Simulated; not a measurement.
# LaZn (Pm-3m): a soft mode frozen in, part 2 of 3

Which phase does LaZn (Pm-3m) fall into along its unstable mode, and how much energy does it gain?

DFT PBEsol, scalar-relativistic, plane waves, PAW; PAW set soft_1.

So far, highest frequency on the path or at a solved wavevector (cm⁻¹): step 2 (the dispersion) 136. Also lowest frequency on the path (cm⁻¹): step 2 -12.7.

**5. Energy along the mode, all amplitudes (two of the runs are shown above)**

An imaginary frequency means negative curvature, so the energy should fall and then rise again as anharmonic terms take over.

This step gave:

- depth at the lowest point sampled: 0.107 meV/atom
- largest atomic shift at that point: 0.08 Å

Table of energy from the parent by largest atomic shift:

| largest atomic shift (Å) | energy from the parent (meV/atom) |
| --- | --- |
| 0.000 | 0 |
| 0.040 | -0.037 |
| 0.080 | -0.107 |
| 0.140 | -0.089 |
| 0.220 | 0.518 |
| 0.320 | 3.94 |
| 0.450 | 18.9 |

Displacement at unit largest shift by atom:

| atom | x (Å) | y (Å) | z (Å) | size |
| --- | --- | --- | --- | --- |
| La1 | 0.000 | -0.607 | 0.162 | 0.628 |
| La2 | 0.000 | 0.607 | -0.162 | 0.628 |
| Zn3 | 0.000 | -0.258 | 0.966 | 1.000 |
| Zn4 | 0.000 | 0.258 | -0.966 | 1.000 |

The lowest of the steps tried is at 0.08 Å, 0.107 meV/atom below the parent; the bottom of the well need not coincide with a step.

**6. Relaxation from the frozen mode**

Starting from the lowest point found, all atoms and the cell are let go, so that strain and other modes of the same symmetry can join in.

input.yaml reads:

```yaml
crystal:
  lattice:
    - [-3.6880917547, 0.0, 0.0]
    - [0.0, -3.6880917547, -3.6880917547]
    - [0.0, -3.6880917547, 3.6880917547]
  atoms:
    - { symbol: La, position: [0.5, 0.0048303331, 0.5083442964] }
    - { symbol: La, position: [0.5, 0.4951696669, -0.0083442964] }
    - { symbol: Zn, position: [1.0, -0.007684289, 0.013274444] }
    - { symbol: Zn, position: [1.0, 0.507684289, 0.486725556] }
kpoints:
  mp_grid: { grid: [12, 8, 8] }
hamiltonian:
  xc: pbesol
  pseudopotentials: { kind: paw, paw: { folder: soft_1 }, xc_functional: pbe }
scf:
  occupations: { method: methfessel_paxton, width: 0.2 }
output:
  forces: true
  stress: true
  eigenvalues: true
relax:
  adjacent_minimum: "off"
  f_tol: 0.002
  max_steps: 120
  cell: { stress_tol: 0.03 }
```

Run with:

```bash
$ dft run input.yaml --threads 4 --pin off --max-ram 10240MiB --backend cpu --events-out ev --progress --plain --runs-dir out
```

Numbers of over 12 decimals in the logs are rounded to 6 here.

Output:

```text
[...]
Crystal: 4 atoms, lattice volume = 100.331 Å³
Basis set: ecut = 420 eV, 1941 PW (Γ), exchange–correlation on 50×72×72 points (8 copies of the dense FFT grid, shifted against one another)
Bands: 28, of which v1, the nominal top of the filled ones, is band 23 counted from 1 (22 counted from 0)
Symmetry: 4 space group operations
[...]
k-points: 238 of 768
[...]
SCF iter   1: F=—  HF=-18888.495491 eV  |F-HF|=—  |Δ(HF+E_count)|=         —  Δρ=1.17e-1  dr2=1.20e1  ethr=3.10e-3  ⟨swp⟩=7.1  Hψ=33648  notcnv=0
[...]
SCF iter  10: F=-18885.870317 eV  HF=-18885.870317 eV  |F-HF|=2.62e-10  |Δ(HF+E_count)|=   6.60e-8  S|Δr|=    0.00e0  Δρ=7.14e-7  dr2=3.75e-10  ethr=2.17e-10  ⟨swp⟩=10.4  Hψ=34130  notcnv=0
SCF 1 converged in 10 iterations: F = -18885.870317 eV  dr2 = 3.75e-10
[...]
relax step   1: F+E_penalty+E_count = -18885.87031679 eV  Δ(F+E_penalty+E_count) = +0.000e0 eV  max|allowed force component| = 6.834e-3 eV/Å  Δτ_max = 0.0000 Å  P = -0.024 GPa  Ω = 100.331 Å³  (10 SCF iters, dr2 threshold 1.00e-7 eV, accepted)
Crystal: 4 atoms, lattice volume = 100.272 Å³
Basis set: ecut = 420 eV, 1961 PW (Γ), exchange–correlation on 50×72×72 points (8 copies of the dense FFT grid, shifted against one another)
[...]
iter 1 solved again at ethr=3.52e-7 eV; its pass at ethr=3.10e-3 eV (dr2=1.62e-4 eV) is discarded
[...]
SCF iter   6: F=-18885.870421 eV  HF=-18885.870421 eV  |F-HF|=9.24e-10  |Δ(HF+E_count)|=   1.11e-8  S|Δr|=    0.00e0  Δρ=2.20e-6  dr2=3.14e-9  ethr=2.91e-11  ⟨swp⟩=7.8  Hψ=34887  notcnv=0
SCF 2 converged in 6 iterations: F = -18885.870421 eV  dr2 = 3.14e-9
relax step   2: F+E_penalty+E_count = -18885.87042126 eV  Δ(F+E_penalty+E_count) = -1.045e-4 eV  max|allowed force component| = 6.809e-3 eV/Å  Δτ_max = 0.0026 Å  P = +0.000 GPa  Ω = 100.272 Å³  energy of the carried Pulay correction = +1.149e-5 eV  (6 SCF iters, dr2 threshold 1.34e-8 eV, accepted)
Crystal: 4 atoms, lattice volume = 100.249 Å³
[...]
SCF iter   7: F=-18885.870519 eV  HF=-18885.870519 eV  |F-HF|=3.31e-10  |Δ(HF+E_count)|=   1.48e-9  S|Δr|=    0.00e0  Δρ=6.76e-7  dr2=3.48e-10  ethr=6.30e-12  ⟨swp⟩=7.7  Hψ=36993  notcnv=0
SCF 3 converged in 7 iterations: F = -18885.870519 eV  dr2 = 3.48e-10
relax step   3: F+E_penalty+E_count = -18885.87051851 eV  Δ(F+E_penalty+E_count) = -9.725e-5 eV  max|allowed force component| = 7.968e-3 eV/Å  Δτ_max = 0.0059 Å  P = +0.000 GPa  Ω = 100.249 Å³  energy of the carried Pulay correction = +1.603e-5 eV  (7 SCF iters, dr2 threshold 2.90e-9 eV, accepted)
[... from here on, the SCF cycles and remarks between the steps are left out ...]
relax step   4: F+E_penalty+E_count = -18885.87095856 eV  Δ(F+E_penalty+E_count) = -4.401e-4 eV  max|allowed force component| = 1.344e-2 eV/Å  Δτ_max = 0.0349 Å  P = -0.019 GPa  Ω = 100.116 Å³  energy of the carried Pulay correction = +4.214e-5 eV  (8 SCF iters, dr2 threshold 3.97e-9 eV, accepted)
relax step   5: F+E_penalty+E_count = -18885.86833507 eV  Δ(F+E_penalty+E_count) = +2.623e-3 eV  max|allowed force component| = 3.765e-2 eV/Å  Δτ_max = 0.1966 Å  P = -0.516 GPa  Ω = 99.257 Å³  energy of the carried Pulay correction = +2.116e-4 eV  (9 SCF iters, dr2 threshold 2.55e-8 eV, rejected (line search))
relax step   6: F+E_penalty+E_count = -18885.87148345 eV  Δ(F+E_penalty+E_count) = -5.249e-4 eV  max|allowed force component| = 9.829e-3 eV/Å  Δτ_max = 0.0312 Å  P = +0.045 GPa  Ω = 99.819 Å³  energy of the carried Pulay correction = +1.007e-4 eV  (11 SCF iters, accepted)
relax step   7: F+E_penalty+E_count = -18885.87300764 eV  Δ(F+E_penalty+E_count) = -1.524e-3 eV  max|allowed force component| = 1.171e-2 eV/Å  Δτ_max = 0.0975 Å  P = -0.012 GPa  Ω = 99.117 Å³  energy of the carried Pulay correction = +2.395e-4 eV  (8 SCF iters, dr2 threshold 5.11e-8 eV, accepted)
relax step   8: F+E_penalty+E_count = -18885.87362999 eV  Δ(F+E_penalty+E_count) = -6.223e-4 eV  max|allowed force component| = 1.114e-2 eV/Å  Δτ_max = 0.0303 Å  P = -0.001 GPa  Ω = 98.922 Å³  energy of the carried Pulay correction = +2.782e-4 eV  (7 SCF iters, dr2 threshold 3.72e-8 eV, accepted)
relax step   9: F+E_penalty+E_count = -18885.87626451 eV  Δ(F+E_penalty+E_count) = -2.635e-3 eV  max|allowed force component| = 1.463e-2 eV/Å  Δτ_max = 0.0810 Å  P = +0.075 GPa  Ω = 98.065 Å³  energy of the carried Pulay correction = +4.493e-4 eV  (8 SCF iters, dr2 threshold 1.69e-8 eV, accepted)
relax step  10: F+E_penalty+E_count = -18885.87820764 eV  Δ(F+E_penalty+E_count) = -1.943e-3 eV  max|allowed force component| = 6.249e-3 eV/Å  Δτ_max = 0.0587 Å  P = -0.019 GPa  Ω = 97.691 Å³  energy of the carried Pulay correction = +5.244e-4 eV  (8 SCF iters, dr2 threshold 2.69e-8 eV, accepted)
relax step  11: F+E_penalty+E_count = -18885.83464102 eV  Δ(F+E_penalty+E_count) = +4.357e-2 eV  max|allowed force component| = 1.999e-1 eV/Å  Δτ_max = 0.1783 Å  P = +1.034 GPa  Ω = 93.661 Å³  energy of the carried Pulay correction = +1.353e-3 eV  (9 SCF iters, dr2 threshold 6.19e-9 eV, rejected (line search))
relax step  12: F+E_penalty+E_count = -18885.87698711 eV  Δ(F+E_penalty+E_count) = +1.221e-3 eV  max|allowed force component| = 3.776e-2 eV/Å  Δτ_max = 0.0608 Å  P = -0.070 GPa  Ω = 97.659 Å³  energy of the carried Pulay correction = +5.309e-4 eV  (11 SCF iters, rejected (line search))
relax step  13: F+E_penalty+E_count = -18885.87850979 eV  Δ(F+E_penalty+E_count) = -3.021e-4 eV  max|allowed force component| = 2.581e-3 eV/Å  Δτ_max = 0.0193 Å  P = +0.036 GPa  Ω = 97.397 Å³  energy of the carried Pulay correction = +5.837e-4 eV  (10 SCF iters, accepted)
relax step  14: F+E_penalty+E_count = -18885.87832740 eV  Δ(F+E_penalty+E_count) = +1.824e-4 eV  max|allowed force component| = 1.930e-2 eV/Å  Δτ_max = 0.0129 Å  P = -0.133 GPa  Ω = 97.472 Å³  energy of the carried Pulay correction = +5.686e-4 eV  (7 SCF iters, dr2 threshold 5.56e-9 eV, rejected (line search))
relax step  15: F+E_penalty+E_count = -18885.87853335 eV  Δ(F+E_penalty+E_count) = -2.356e-5 eV  max|allowed force component| = 5.304e-4 eV/Å  Δτ_max = 0.0047 Å  P = -0.001 GPa  Ω = 97.406 Å³  energy of the carried Pulay correction = +5.818e-4 eV  (9 SCF iters, accepted)
relax step  16: F+E_penalty+E_count = -18885.87854142 eV  Δ(F+E_penalty+E_count) = -8.069e-6 eV  max|allowed force component| = 1.568e-4 eV/Å  Δτ_max = 0.0021 Å  P = +0.002 GPa  Ω = 97.374 Å³  energy of the carried Pulay correction = +5.883e-4 eV  (8 SCF iters, accepted)
[...]
SCF iter   7: F=-18885.877923 eV  HF=-18885.877923 eV  |F-HF|=7.28e-12  |Δ(HF+E_count)|=    0.00e0  S|Δr|=    0.00e0  Δρ=2.99e-8  dr2=9.28e-13  ethr=1.00e-12  ⟨swp⟩=6.4  Hψ=34044  notcnv=0
[...]
SCF 17 converged in 7 iterations: F = -18885.877923 eV  dr2 = 9.28e-13
relax step  17: F+E_penalty+E_count = -18885.87792279 eV  Δ(F+E_penalty+E_count) = +6.186e-4 eV  max|allowed force component| = 1.037e-4 eV/Å  Δτ_max = 0.0000 Å  P = +0.001 GPa  Ω = 97.374 Å³  stress off target by 1.93e-3 GPa  SCF on the basis re-selected at this cell (its energy is not comparable with the rows above)  (7 SCF iters)
basis re-selected at this cell: Δ(F+E_penalty+E_count) = +6.186e-4 eV, ΔP = -0.001 GPa vs the last step (what re-selecting the basis moved, of the pressure what is left beyond the Pulay correction that the steps carried, after the strain that the cell walked since its last selection, with what the two solves' SCF thresholds leave and, on support functions, any second-order correction that the steps lacked; it is no m [...]
SCF converged after 7 iterations
[...]
Free energy (F): -18885.877923 eV
[...]
Internal energy: -18885.877632 eV  (E = F + TS)
E sigma→0 (E₀):  -18885.877850 eV
Entropy (-TS):   -0.000291 eV (-0.073 meV/atom)
Fermi energy:    11.599511 eV
[...]
--- Forces (eV/Å), atoms counted from 1 ---
  atom   1  La     0.00000000     0.00000551    -0.00005114
  atom   2  La     0.00000000    -0.00000551     0.00005114
  atom   3  Zn     0.00000000    -0.00000227     0.00010370
  atom   4  Zn     0.00000000     0.00000227    -0.00010370
  max |Σ_I F_I| component: 0.00e0 eV/Å
--- Stress (GPa, compression-positive) ---
        0.001217       0.000000       0.000000
        0.000000       0.000774       0.001212
        0.000000       0.001212       0.000668
  P = ⅓ Tr σ = 0.0009 GPa (0.009 kbar)
--- Band table (eV; the first three rows and the last of 238) ---
  k-point 0: bands = [... 19 lower, 7.4140, 10.7116, 10.9583, 11.9363, 12.1688, 12.6796, 13.4238, 13.4578, ... 1 higher]
  k-point 1: bands = [... 19 lower, 7.4754, 10.7977, 10.9040, 11.5392, 12.4538, 12.7005, 13.3881, 13.4269, ... 1 higher]
  k-point 2: bands = [... 19 lower, 7.6026, 10.5809, 11.0387, 11.3395, 12.4252, 12.7400, 13.2338, 13.3072, ... 1 higher]
  k-point 237: bands = [... 19 lower, 7.2162, 11.2737, 11.2747, 12.0208, 12.0210, 12.9340, 12.9347, 13.4380, ... 1 higher]
--- Relaxed structure (16 steps of the walk, 12 accepted, 1 SCFs on fresh bases) ---
  F+E_penalty+E_count = -18885.87792279 eV   max|allowed force component| = 1.037e-4 eV/Å   (the final SCF, on the basis selected at the relaxed cell)
  cell:  # Å, volume = 97.3741 Å³
    - [-3.645325, 0.0, 0.0]
    - [0.0, -3.555317, -3.555493]
    - [0.0, -3.756452, 3.756628]
  atoms:
    - { symbol: La, position: [0.5, -2.4668301208452537e-5, 0.545236] }
    - { symbol: La, position: [0.5, 0.500025, -0.045236] }
    - { symbol: Zn, position: [1.0, 4.237659660909915e-5, 0.068096] }
    - { symbol: Zn, position: [1.0, 0.499958, 0.431904] }
```

It took 4.5 min on 4 threads of Arm Neoverse V1, shared host; peak memory 0.84 GiB; 18 min of CPU time.

Relaxation path:

| step | energy less that of the first step (eV) | largest force component (eV/Å) | pressure (GPa) | volume (Å³) |
| --- | --- | --- | --- | --- |
| 1 | 0.0000 | 0.0068 | -0.02 | 100.33 |
| 2 | -0.0001 | 0.0068 | 0.00 | 100.27 |
| 3 | -0.0002 | 0.0080 | 0.00 | 100.25 |
| 4 | -0.0006 | 0.0134 | -0.02 | 100.12 |
| 5 | 0.0020 | 0.0377 | -0.52 | 99.26 |
| 6 | -0.0012 | 0.0098 | 0.05 | 99.82 |
| 7 | -0.0027 | 0.0117 | -0.01 | 99.12 |
| 8 | -0.0033 | 0.0111 | 0.00 | 98.92 |
| 9 | -0.0059 | 0.0146 | 0.08 | 98.07 |
| 10 | -0.0079 | 0.0062 | -0.02 | 97.69 |
| 11 | 0.0357 | 0.1999 | 1.03 | 93.66 |
| 12 | -0.0067 | 0.0378 | -0.07 | 97.66 |
| 13 | -0.0082 | 0.0026 | 0.04 | 97.40 |
| 14 | -0.0080 | 0.0193 | -0.13 | 97.47 |
| 15 | -0.0082 | 0.0005 | 0.00 | 97.41 |
| 16 | -0.0082 | 0.0002 | 0.00 | 97.37 |
| 17* | -0.0076 | 0.0001 | 0.00 | 97.37 |

Relaxation steps marked * repeat the geometry before them on a plane-wave basis chosen anew for their cell, so energy and pressure can jump there. Relaxation steps 5, 11, 12, 14 were tried and not accepted.

The run keeps the 4 symmetry operations that it works with, so distortions that break them were not tested.

| cell as run | before | after | change |
| --- | --- | --- | --- |
| a (Å) | 3.688 | 3.645 | -1.2 % |
| b (Å) | 5.216 | 5.028 | -3.6 % |
| c (Å) | 5.216 | 5.313 | +1.9 % |
| volume (Å³/atom) | 25.08 | 24.34 | -2.9 % |

The atoms that moved most (Å, as changes of fractional coordinates times the final cell):

| atom | dx | dy | dz | length |
| --- | --- | --- | --- | --- |
| Zn4 | 0.000 | 0.233 | -0.178 | 0.294 |
| Zn3 | 0.000 | -0.233 | 0.178 | 0.294 |
| La1 | 0.000 | -0.121 | 0.156 | 0.198 |
| La2 | 0.000 | 0.121 | -0.156 | 0.198 |

The relaxed structure:

```xyz
4
Lattice="-3.6453 0.0000 0.0000 0.0000 -3.5553 -3.5555 0.0000 -3.7565 3.7566" Properties=species:S:1:pos:R:3 pbc="T T T"
La   -1.8227   -2.0481    2.0483
La   -1.8227   -1.6078   -1.9478
Zn   -3.6453   -0.2560    0.2557
Zn   -3.6453   -3.3999   -0.1551
```

This step gave:

- pressure: 8.86e-4 GPa
- volume per atom: 24.34 Å³

The distorted start has space group P2/m; the relaxation ends in Pmma.

**7. The new phase in its own primitive cell**

The relaxed structure is symmetrised, reduced to its primitive cell and relaxed tightly, as its phonons need.

input.yaml, the sections that differ from step 6:

```yaml
crystal:
  lattice:
    - [5.0281017905, 0.0, 0.0]
    - [0.0, 3.6453245124, 0.0]
    - [0.0, 0.0, 5.3125498455]
  atoms:
    - { symbol: La, position: [0.75, 0.5, 0.2047644459] }
    - { symbol: La, position: [0.25, 0.5, 0.7952355541] }
    - { symbol: Zn, position: [0.75, 0.0, 0.6819037563] }
    - { symbol: Zn, position: [0.25, 0.0, 0.3180962437] }
kpoints:
  mp_grid: { grid: [8, 12, 8] }
relax:
  adjacent_minimum: "off"
  f_tol: 0.001
  max_steps: 60
  cell: { stress_tol: 0.01 }
# hamiltonian, scf, output: as in step 6
```

Output:

```text
[...]
Crystal: 4 atoms, lattice volume = 97.374 Å³
Basis set: ecut = 420 eV, 1901 PW (Γ), exchange–correlation on 72×50×72 points (8 copies of the dense FFT grid, shifted against one another)
Bands: 28, of which v1, the nominal top of the filled ones, is band 23 counted from 1 (22 counted from 0)
Symmetry: 8 space group operations
[...]
k-points: 175 of 768
[...]
--- Relaxed structure (1 steps of the walk, 1 accepted, 1 SCFs on fresh bases) ---
[...]
cell:  # Å, volume = 97.3741 Å³
    - [5.0281017905, 0.0, 0.0]
    - [0.0, 3.6453245124, 0.0]
    - [0.0, 0.0, 5.3125498455]
  atoms:
    - { symbol: La, position: [0.750000, 0.5, 0.204764] }
    - { symbol: La, position: [0.25, 0.5, 0.795236] }
    - { symbol: Zn, position: [0.750000, 0.0, 0.681904] }
    - { symbol: Zn, position: [0.25, 0.0, 0.3180962437] }
[key lines of the parts left out:]
SCF converged after 6 iterations
Free energy (F): -18885.877923 eV
Fermi energy:    11.599511 eV
P = ⅓ Tr σ = 0.0009 GPa (0.009 kbar)
```

Elapsed: 23 s, on 4 threads; peak memory 0.7 GiB.

Little changed from the start: no atom moved by 0.005 Å and no cell edge by 0.1 %.

This step gave:

* pressure: 8.88e-4 GPa

The largest force component left is 0.075 meV/Å and the pressure is 0.001 GPa, within the tolerances set. The cell now holds 24.34 Å³/atom.

(Part 2 of 3 ends here.)

[Logs are printed without paths, hosts, clocks, repeated set-up lines and the standing remarks that a program may print on its own settings, such as how far it seeks lower states.]

[Hosts, paths, dates, database ids (printed as entryN), source tags and the programs' standing remarks are cut or masked in the printed files.]
